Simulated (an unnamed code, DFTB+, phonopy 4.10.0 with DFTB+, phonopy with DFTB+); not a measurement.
# CaPb3 (Pm-3m): a ladder of cost for phonons, part 2 of 2

What does a cheap method lose on the vibrations of CaPb3 (Pm-3m)?

unnamed code; DFT PBEsol, scalar-relativistic, plane waves, PAW (first level; the others are named where they enter).

So far, highest frequency (cm⁻¹): step 5 (linear response in the unnamed code) 155.

The database entry behind the starting cell is an old determination (1935), so it need not match the best structure at ambient conditions.

**6. Relaxing the cell, DFTB+ GFN1-xTB**

A level has its own equilibrium cell, which is sought here. Extended tight binding keeps a minimal basis and fitted matrix elements, to save cost against DFT; its parameters were fitted to molecules.

This step: GFN1-xTB tight binding, periodic (DFTB+ 25.1).

Input file relax.py:

```python
import os
import numpy as np
from ase.io import read, write
from ase.units import Rydberg
from ase.calculators.dftb import Dftb
from ase.constraints import FixSymmetry
from ase.optimize import BFGS
from ase.filters import FrechetCellFilter

def calculator(label):
    return Dftb(label=label, directory=label, kpts={'size': (8, 8, 8), 'gamma': True}, Hamiltonian_='xTB', Hamiltonian_Method='GFN1-xTB', Hamiltonian_SCCTolerance=1e-8, Hamiltonian_MaxSCCIterations=200, Hamiltonian_Filling='Fermi { Temperature [K] = 1160 }', Hamiltonian_Mixer='Broyden { MixingParameter = 0.1 }')

atoms = read('POSCAR')
atoms.set_constraint(FixSymmetry(atoms))
atoms.calc = calculator('relax')
opt = BFGS(FrechetCellFilter(atoms), trajectory='relax.traj')
if not opt.run(fmax=0.002, steps=60):
    raise RuntimeError('relaxation not converged')
print('cell', atoms.cell.cellpar().round(4), 'volume per atom', round(atoms.get_volume() / len(atoms), 4))
atoms.set_constraint()
if not os.environ.get('OMPI_COMM_WORLD_RANK', '0').strip('0'):
    write('POSCAR_relaxed', atoms, format='vasp', direct=True, parallel=False)
```

Input file POSCAR:

```
Ca Pb
 1.0000000000000000
     4.8646321364000000    0.0000000000000000    0.0000000000000000
     0.0000000000000000    4.8646321364000000    0.0000000000000000
     0.0000000000000000    0.0000000000000000    4.8646321364000000
 Ca  Pb 
   1   3
Direct
  0.0000000000000000  0.0000000000000000  0.0000000000000000
  0.0000000000000000  0.5000000000000000  0.5000000000000000
  0.5000000000000000  0.0000000000000000  0.5000000000000000
  0.5000000000000000  0.5000000000000000  0.0000000000000000
```

Run with:

```
$ OMP_NUM_THREADS=2 python relax.py
```

Log:

```text
[clock times left out]
Step          Energy          fmax
BFGS:    0     -153.013900        0.951086
BFGS:    1     -153.050377        0.802270
BFGS:    2     -153.133982        0.043519
BFGS:    3     -153.134132        0.009192
BFGS:    4     -153.134105        0.000255
cell [ 4.7659  4.7659  4.7659 90.     90.     90.    ] volume per atom 27.0622
```

The steps of the relaxation:

```
step  energy less that of the first step (eV)  volume (Å³)
   1                                   0.0000       115.12
   2                                  -0.0365       113.95
   3                                  -0.1201       107.86
   4                                  -0.1202       108.17
   5                                  -0.1202       108.25
```

```
conventional cell, symmetrised  before  after  change
                         a (Å)   4.865  4.766  -2.0 %
                         b (Å)   4.865  4.766  -2.0 %
                         c (Å)   4.865  4.766  -2.0 %
              volume (Å³/atom)   28.78  27.06  -6.0 %
```

Final coordinates:

```xyz
4
Lattice="4.7659 0.0000 0.0000 0.0000 4.7659 0.0000 0.0000 0.0000 4.7659" Properties=species:S:1:pos:R:3 pbc="T T T"
Ca    0.0000    0.0000    0.0000
Pb    0.0000    2.3829    2.3829
Pb    2.3829    0.0000    2.3829
Pb    2.3829    2.3829    0.0000
```

Worked out from the results:

* volume per atom: 27.06 Å³

Its volume is 6.0 % below that of the first level.

**7. Displaced cells, DFTB+ GFN1-xTB (own cell)**

Moving one atom of a 2×2×2 supercell by 0.03 Å and reading all forces gives a row of force constants; symmetry keeps the number of cells small.

Input file forces.py:

```python
import os
import numpy as np
from ase.io import read, write
from ase.units import Rydberg
from ase.calculators.dftb import Dftb
from glob import glob

def calculator(label):
    return Dftb(label=label, directory=label, kpts={'size': (4, 4, 4), 'gamma': True}, Hamiltonian_='xTB', Hamiltonian_Method='GFN1-xTB', Hamiltonian_SCCTolerance=1e-8, Hamiltonian_MaxSCCIterations=200, Hamiltonian_Filling='Fermi { Temperature [K] = 1160 }', Hamiltonian_Mixer='Broyden { MixingParameter = 0.1 }')

forces = []
for name in sorted(glob('POSCAR-*')):
    atoms = read(name, format='vasp')
    atoms.calc = calculator(name.replace('POSCAR', 'disp'))
    forces.append(atoms.get_forces())
    print(name, 'energy', round(atoms.get_potential_energy(), 6), 'eV  largest force', round(float(abs(forces[-1]).max()), 5), 'eV/A', flush=True)
np.save('forces.npy', np.array(forces))
```

Input file POSCAR:

```
Ca Pb
 1.0000000000000000
     4.7658551999999981    0.0000000000000000    0.0000000000000000
     0.0000000000000000    4.7658551999999981    0.0000000000000000
     0.0000000000000000    0.0000000000000000    4.7658551999999981
 Ca  Pb 
   1   3
Direct
  0.0000000000000000  0.0000000000000000  0.0000000000000000
  0.0000000000000000  0.5000000000000000  0.5000000000000000
  0.5000000000000000  0.0000000000000000  0.5000000000000000
  0.5000000000000000  0.5000000000000000  0.0000000000000000
```

Input file displace.py:

```python
import phonopy
from phonopy.interface.calculator import read_crystal_structure, write_supercells_with_displacements
cell, info = read_crystal_structure('POSCAR', interface_mode='vasp')
ph = phonopy.Phonopy(cell, supercell_matrix=[2, 2, 2], primitive_matrix='P')
ph.generate_displacements(distance=0.03)
write_supercells_with_displacements('vasp', ph.supercell, ph.supercells_with_displacements)
ph.save('phonopy_disp.yaml')
print(len(ph.supercells_with_displacements), 'displaced supercells of', len(ph.supercell), 'atoms')
```

Run with:

```
$ python displace.py
$ OMP_NUM_THREADS=2 python forces.py
```

Log:

```text
POSCAR-001 energy -1225.070813 eV  largest force 0.14343 eV/A
POSCAR-002 energy -1225.071051 eV  largest force 0.08701 eV/A
```

The largest force components lie between 0.087 and 0.14 eV/Å.

**8. From forces to phonons, DFTB+ GFN1-xTB (own cell)**

Forces over shifts give the constants, symmetry fills in the rest, and the drift of the forces is removed so that the acoustic modes vanish at Γ. Only wavevectors that fit the supercell are exact.

Input file phonons.py:

```python
import numpy as np
import phonopy

ph = phonopy.load('phonopy_disp.yaml', produce_fc=False, is_nac=False)
f = np.load('forces.npy')
ph.forces = f - f.mean(axis=1, keepdims=True)
ph.produce_force_constants()
ph.symmetrize_force_constants()
ph.run_mesh([2, 2, 2], is_gamma_center=True)
m = ph.get_mesh_dict()
for q, w, x in zip(m['qpoints'], m['weights'], m['frequencies']):
    print('q', np.round(q, 4), 'weight', w, 'THz', np.round(x, 3))
ph.run_mesh([15, 15, 15], is_gamma_center=True)
ph.run_thermal_properties(temperatures=[100, 300], cutoff_frequency=0.05)
for t, F, S, C in zip(*ph.thermal_properties.thermal_properties):
    print(f'T {t:.0f} K  F {F:.3f} kJ/mol  S {S:.3f} J/K/mol  Cv {C:.3f} J/K/mol')
```

Run with:

```
$ python phonons.py
```

Log:

```text
<dir> DeprecationWarning: get_mesh_dict() is deprecated. Use the mesh property to access the Mesh result object; its qpoints, weights, frequencies, eigenvectors, and group_velocities attributes replace the dict keys.
  m = ph.get_mesh_dict()
q [0. 0. 0.] weight 1 THz [-0.85  -0.85  -0.85  -0.    -0.     0.     1.755  1.755  1.755  4.675
  4.675  4.675]
q [-0.5  0.   0. ] weight 3 THz [1.408 1.408 1.833 1.833 2.345 2.49  2.49  2.543 2.544 4.48  4.48  6.341]
q [-0.5 -0.5  0. ] weight 3 THz [1.45  1.72  2.238 2.238 2.402 2.402 2.45  2.732 2.856 4.471 6.343 6.343]
q [-0.5 -0.5 -0.5] weight 1 THz [1.382 1.382 1.382 1.593 1.593 2.296 2.296 2.296 2.484 6.439 6.439 6.439]
T 100 K  F 2.988 kJ/mol  S 88.882 J/K/mol  Cv 83.278 J/K/mol
T 300 K  F -26.512 kJ/mol  S 190.275 J/K/mol  Cv 97.376 J/K/mol
```

Worked out from the results:

| Item | Value |
| --- | --- |
| share of modes beyond 3i cm⁻¹ on the dense interpolated mesh | 0.0017 |
| lowest frequency on the path | -28.34 cm⁻¹ |
| highest optical zone-centre mode (no LO-TO term) | 155.9 cm⁻¹ |
| lowest optical zone-centre mode | -28.34 cm⁻¹ |
| lowest mode on the q mesh (acoustic ones at the zone centre apart) | -28.34 cm⁻¹ |

No LO-TO term; unit eigenvectors of the mass-weighted matrix. Modes at Γ, with each element's share of the kinetic energy (negative means imaginary):

| mode | frequency (cm⁻¹) | symmetry | Ca % | Pb % |
| --- | --- | --- | --- | --- |
| 1 | -28.3 | T1u | 10 | 90 |
| 2 | -28.3 | T1u | 10 | 90 |
| 3 | -28.3 | T1u | 10 | 90 |
| 4 | 0.0 | T1u | 6 | 94 |
| 5 | 0.0 | T1u | 6 | 94 |
| 6 | 0.0 | T1u | 6 | 94 |
| 7 | 58.5 | T2u | 0 | 100 |
| 8 | 58.5 | T2u | 0 | 100 |
| 9 | 58.5 | T2u | 0 | 100 |
| 10 | 155.9 | T1u | 84 | 16 |
| 11 | 155.9 | T1u | 84 | 16 |
| 12 | 155.9 | T1u | 84 | 16 |

Displacements in mode 3 (-28.3 cm⁻¹), the largest set to 1:
```
Ca1 -0.11  0.18 -0.89
Pb2  0.13  0.08 -0.41
Pb3 -0.05 -0.20 -0.41
Pb4 -0.05  0.08  1.00
```

Displacements in mode 12 (155.9 cm⁻¹), the largest set to 1:
```
Ca1  0.00 -0.02  1.00
Pb2  0.00  0.00 -0.13
Pb3  0.00  0.00 -0.13
Pb4  0.00  0.00  0.06
```

Frequencies (cm⁻¹) at each irreducible wavevector; negative means imaginary. Frequencies by wavevector:

| q (fractions) | star | mode 1 | mode 2 | mode 3 | mode 4 | mode 10 | mode 11 | mode 12 |
| --- | --- | --- | --- | --- | --- | --- | --- | --- |
| 0 0 0 | 1 | -28.34 | -28.34 | -28.34 | 0 | 155.9 | 155.9 | 155.9 |
| -0.5 0 0 | 3 | 46.96 | 46.96 | 61.14 | 61.14 | 149.4 | 149.4 | 211.5 |
| -0.5 -0.5 0 | 3 | 48.38 | 57.37 | 74.65 | 74.65 | 149.1 | 211.6 | 211.6 |
| -0.5 -0.5 -0.5 | 1 | 46.11 | 46.11 | 46.11 | 53.13 | 214.8 | 214.8 | 214.8 |

Phonopy, no LO-TO term. Phonon branches along the path, in cm⁻¹:

| point | branch 1 | branch 2 | branch 3 | branch 4 | branch 9 | branch 10 | branch 11 | branch 12 |
| --- | --- | --- | --- | --- | --- | --- | --- | --- |
| Γ | -28 | -28 | -28 | 0 | 58 | 156 | 156 | 156 |
| halfway | 33 | 33 | 46 | 46 | 73 | 153 | 153 | 184 |
| X | 47 | 47 | 61 | 61 | 85 | 149 | 149 | 212 |
| halfway | 55 | 56 | 62 | 71 | 93 | 149 | 182 | 212 |
| M | 48 | 57 | 75 | 75 | 95 | 149 | 212 | 212 |
| halfway | 46 | 49 | 57 | 66 | 82 | 152 | 182 | 185 |
| Γ | -28 | -28 | -28 | 0 | 58 | 156 | 156 | 156 |
| halfway | 51 | 51 | 64 | 67 | 89 | 180 | 185 | 185 |
| R | 46 | 46 | 46 | 53 | 83 | 215 | 215 | 215 |
| halfway | 57 | 57 | 60 | 61 | 92 | 182 | 186 | 212 |
| X | 47 | 47 | 61 | 61 | 85 | 149 | 149 | 212 |
| jump to R | 46 | 46 | 46 | 53 | 83 | 215 | 215 | 215 |
| halfway | 47 | 55 | 60 | 60 | 89 | 186 | 213 | 213 |
| M | 48 | 57 | 75 | 75 | 95 | 149 | 212 | 212 |

The phonon density of states has structure finer than the step of the table below, so its rows give means over 5 cm⁻¹, whole bins alone (the curve runs from -38.3 to 230 cm⁻¹). Peaks (cm⁻¹: height): Ca 154.3: 0.0800, 166.2: 0.0704, 179.7: 0.0729, 194.9: 0.0740, 205.1: 0.0806, 211.8: 0.0826; Pb 58.0: 0.207, 78.3: 0.280.

Phonopy on the run's constants, 13x13x13 mesh, Gaussian sigma 2.0 cm-1. Phonon density of states against wavenumber; means over each step; values in 1/cm⁻¹/cell:

| wavenumber (cm⁻¹) | Ca | Pb |
| --- | --- | --- |
| -35 | 8.0e-7 | 8.1e-6 |
| -30 | 1.8e-5 | 1.5e-4 |
| -25 | 4.4e-5 | 3.9e-4 |
| -20 | 8.4e-5 | 7.0e-4 |
| -15 | 9.0e-5 | 8.2e-4 |
| -10 | 1.7e-4 | 0.00140 |
| -5 | 2.8e-5 | 2.3e-4 |
| 0 | 1.3e-5 | 1.9e-4 |
| 5 | 3.9e-6 | 7.4e-5 |
| 10 | 6.8e-5 | 9.4e-4 |
| 15 | 2.7e-4 | 0.00332 |
| 20 | 4.0e-4 | 0.00459 |
| 25 | 6.6e-4 | 0.00783 |
| 30 | 8.9e-4 | 0.0132 |
| 35 | 0.00104 | 0.0173 |
| 40 | 0.00147 | 0.0296 |
| 45 | 0.00214 | 0.0620 |
| 50 | 0.00237 | 0.136 |
| 55 | 0.00299 | 0.185 |
| 60 | 0.00405 | 0.197 |
| 65 | 0.00297 | 0.164 |
| 70 | 0.00225 | 0.168 |
| 75 | 0.00434 | 0.239 |
| 80 | 0.00481 | 0.239 |
| 85 | 0.00146 | 0.143 |
| 90 | 3.9e-4 | 0.105 |
| 95 | 5.1e-5 | 0.0473 |
| 100 | 1.1e-6 | 0.00207 |
| 105 | 0 | 1.1e-6 |
| 110 | 0 | 0 |
| 115 | 0 | 0 |
| 120 | 0 | 0 |
| 125 | 0 | 0 |
| 130 | 0 | 0 |
| 135 | 0 | 0 |
| 140 | 6.8e-6 | 0 |
| 145 | 0.00393 | 3.3e-4 |
| 150 | 0.0384 | 0.00390 |
| 155 | 0.0657 | 0.00738 |
| 160 | 0.0245 | 0.00276 |
| 165 | 0.0566 | 0.00425 |
| 170 | 0.0205 | 0.00177 |
| 175 | 0.0150 | 6.9e-4 |
| 180 | 0.0583 | 0.00310 |
| 185 | 0.0151 | 8.8e-4 |
| 190 | 0.0216 | 7.1e-4 |
| 195 | 0.0583 | 0.00218 |
| 200 | 0.0193 | 6.5e-4 |
| 205 | 0.0647 | 0.00169 |
| 210 | 0.0728 | 0.00179 |
| 215 | 0.0314 | 8.9e-4 |
| 220 | 7.5e-4 | 2.9e-5 |
| 225 | 0 | 0 |

The thermal lines of the log leave the imaginary modes out and are not taken as results.

The highest mode goes from 155 cm⁻¹ in the first level to 215 cm⁻¹, in a cell 6.0 % smaller. An imaginary mode of 28i cm⁻¹ appears.

**9. The two compared: unnamed-code PBEsol and DFTB+ GFN1-xTB (own cell)**

Modes are matched by rank at each shared wavevector, so modes of unlike symmetry can be paired where their order differs.

Numbers from this step:

* root-mean-square difference: 29.94 cm⁻¹
* largest difference: 69.82 cm⁻¹
* root-mean-square difference on the path: 25.9 cm⁻¹
* largest difference on the path: 69.8 cm⁻¹

The 12 of 45 modes that differ most. Frequencies side by side:

```
q (reciprocal lattice)  mode  unnamed PBEsol (cm⁻¹)  DFTB+ GFN1-xTB (own cell) (cm⁻¹)
                 0 0 0     4                 24.82                            -28.34
                 0 0 0     5                 24.82                            -28.34
                 0 0 0     6                 24.82                            -28.34
              0 0 -0.5    10                 118.8                             149.4
              0 0 -0.5    12                 141.7                             211.5
           0 -0.5 -0.5    11                 142.1                             211.6
           0 -0.5 -0.5    12                 142.1                             211.6
        -0.5 -0.5 -0.5     6                 52.11                              76.6
        -0.5 -0.5 -0.5     7                 52.11                              76.6
        -0.5 -0.5 -0.5    10                   155                             214.8
        -0.5 -0.5 -0.5    11                   155                             214.8
        -0.5 -0.5 -0.5    12                   155                             214.8
```

Lines: unnamed-code PBEsol. Phonon branches along the path, in cm⁻¹:

```csv
point,branch 1,branch 2,branch 3,branch 4,branch 9,branch 10,branch 11,branch 12
Γ,0,0,0,25,55,153,153,153
halfway,28,28,45,46,64,139,148,148
X,44,44,51,51,72,119,142,142
halfway,44,47,53,58,77,132,136,142
M,44,48,54,54,79,130,142,142
halfway,31,40,48,58,71,137,142,143
Γ,0,0,0,25,55,153,153,153
halfway,38,38,52,52,77,135,144,144
R,37,37,45,45,77,155,155,155
halfway,46,48,50,50,79,140,141,146
X,44,44,51,51,72,119,142,142
R,37,37,45,45,77,155,155,155
halfway,40,46,52,52,79,144,149,149
M,44,48,54,54,79,130,142,142
```

The same for DFTB+ GFN1-xTB (own cell):

| point | branch 1 | branch 2 | branch 3 | branch 4 | branch 9 | branch 10 | branch 11 | branch 12 |
| --- | --- | --- | --- | --- | --- | --- | --- | --- |
| Γ | -28 | -28 | -28 | 0 | 58 | 156 | 156 | 156 |
| X | 47 | 47 | 61 | 61 | 85 | 149 | 149 | 212 |
| M | 48 | 57 | 75 | 75 | 95 | 149 | 212 | 212 |
| Γ | -28 | -28 | -28 | 0 | 58 | 156 | 156 | 156 |
| R | 46 | 46 | 46 | 53 | 83 | 215 | 215 | 215 |
| X | 47 | 47 | 61 | 61 | 85 | 149 | 149 | 212 |
| R | 46 | 46 | 46 | 53 | 83 | 215 | 215 | 215 |
| M | 48 | 57 | 75 | 75 | 95 | 149 | 212 | 212 |

Differences on the mesh leave out the acoustic modes at Γ and count each listed wavevector once.

The largest difference on the solved modes is 69.8 cm⁻¹, 45 % of the first level's highest frequency, between 142 and 212 cm⁻¹ as paired by rank.

**10. The ladder**

Results are set side by side.

No LO-TO term in any row. Ladder, by row:

```
                    level  volume (Å³/atom)  highest (cm⁻¹)  mean of the real modes (cm⁻¹)  deepest imaginary point, path included (cm⁻¹; 0: none)  zero-point energy (eV/cell)  CPU time (s)
           unnamed PBEsol             28.78             155                           77.5                                                       0                      0.05765         798.1
DFTB+ GFN1-xTB (own cell)             27.06           214.8                           96.6                                                   -28.3                            –             –
```

The highest mode spans 155.0 to 214.8 cm⁻¹ over the rows.

**11. Summary of results**

* space group after relaxation: Pm-3m
* volume per atom: 28.8 Å³
* highest optical zone-centre mode (no LO-TO term) (first level): 153.1 cm⁻¹
* lowest mode on the q mesh (acoustic ones at the zone centre apart) (first level): 24.8 cm⁻¹
* zero-point energy per atom (first level): 14.4 meV
* heat capacity at 300 K (first level): 24.6 J/(mol atoms K)
* highest frequency, unnamed-code PBEsol: 155 cm⁻¹
* highest frequency, DFTB+ GFN1-xTB (own cell): 214.8 cm⁻¹

In words: Each in its own relaxed cell, DFTB+ GFN1-xTB misses unnamed-code PBEsol by 19 % of its highest frequency (root mean square). With unnamed-code PBEsol, CaPb3 is stable on the wavevectors solved, and its spectrum reaches 155 cm⁻¹. Imaginary modes count as negative numbers here; near zero a small change of the force constants moves a frequency far, so these shares overstate differences in soft modes and another measure could rank the levels otherwise. Where modes are paired by rank, a crossing of modes can hide larger changes than these shares show. Run on this crystal but set aside and not shown: DFTB+ GFN1-xTB (far from the first level; it missed the first level by 42 % in the root mean square); DFTB+ GFN2-xTB (far from the first level; it missed the first level by 40 % in the root mean square). On stability, DFTB+ GFN1-xTB (own cell) disagrees with the reference. Fitted and semiempirical models are trusted only near the systems that they were fitted to. These are harmonic frequencies at zero temperature: anharmonic shifts and linewidths and thermal expansion are left out. Spin-orbit coupling is left out, which can matter for the heavy elements here. In a metal the frequencies hang on the k mesh and the smearing, most of all near Kohn anomalies.

[Host names and launcher messages were left out of these logs when they were recorded.]

[Logs are printed without paths, hosts, clocks, repeated set-up lines and the standing remarks that a program may print on its own settings, such as how far it seeks lower states.]

[Hosts, paths, dates, database ids (printed as entryN), source tags and the programs' standing remarks are cut or masked in the printed files.]
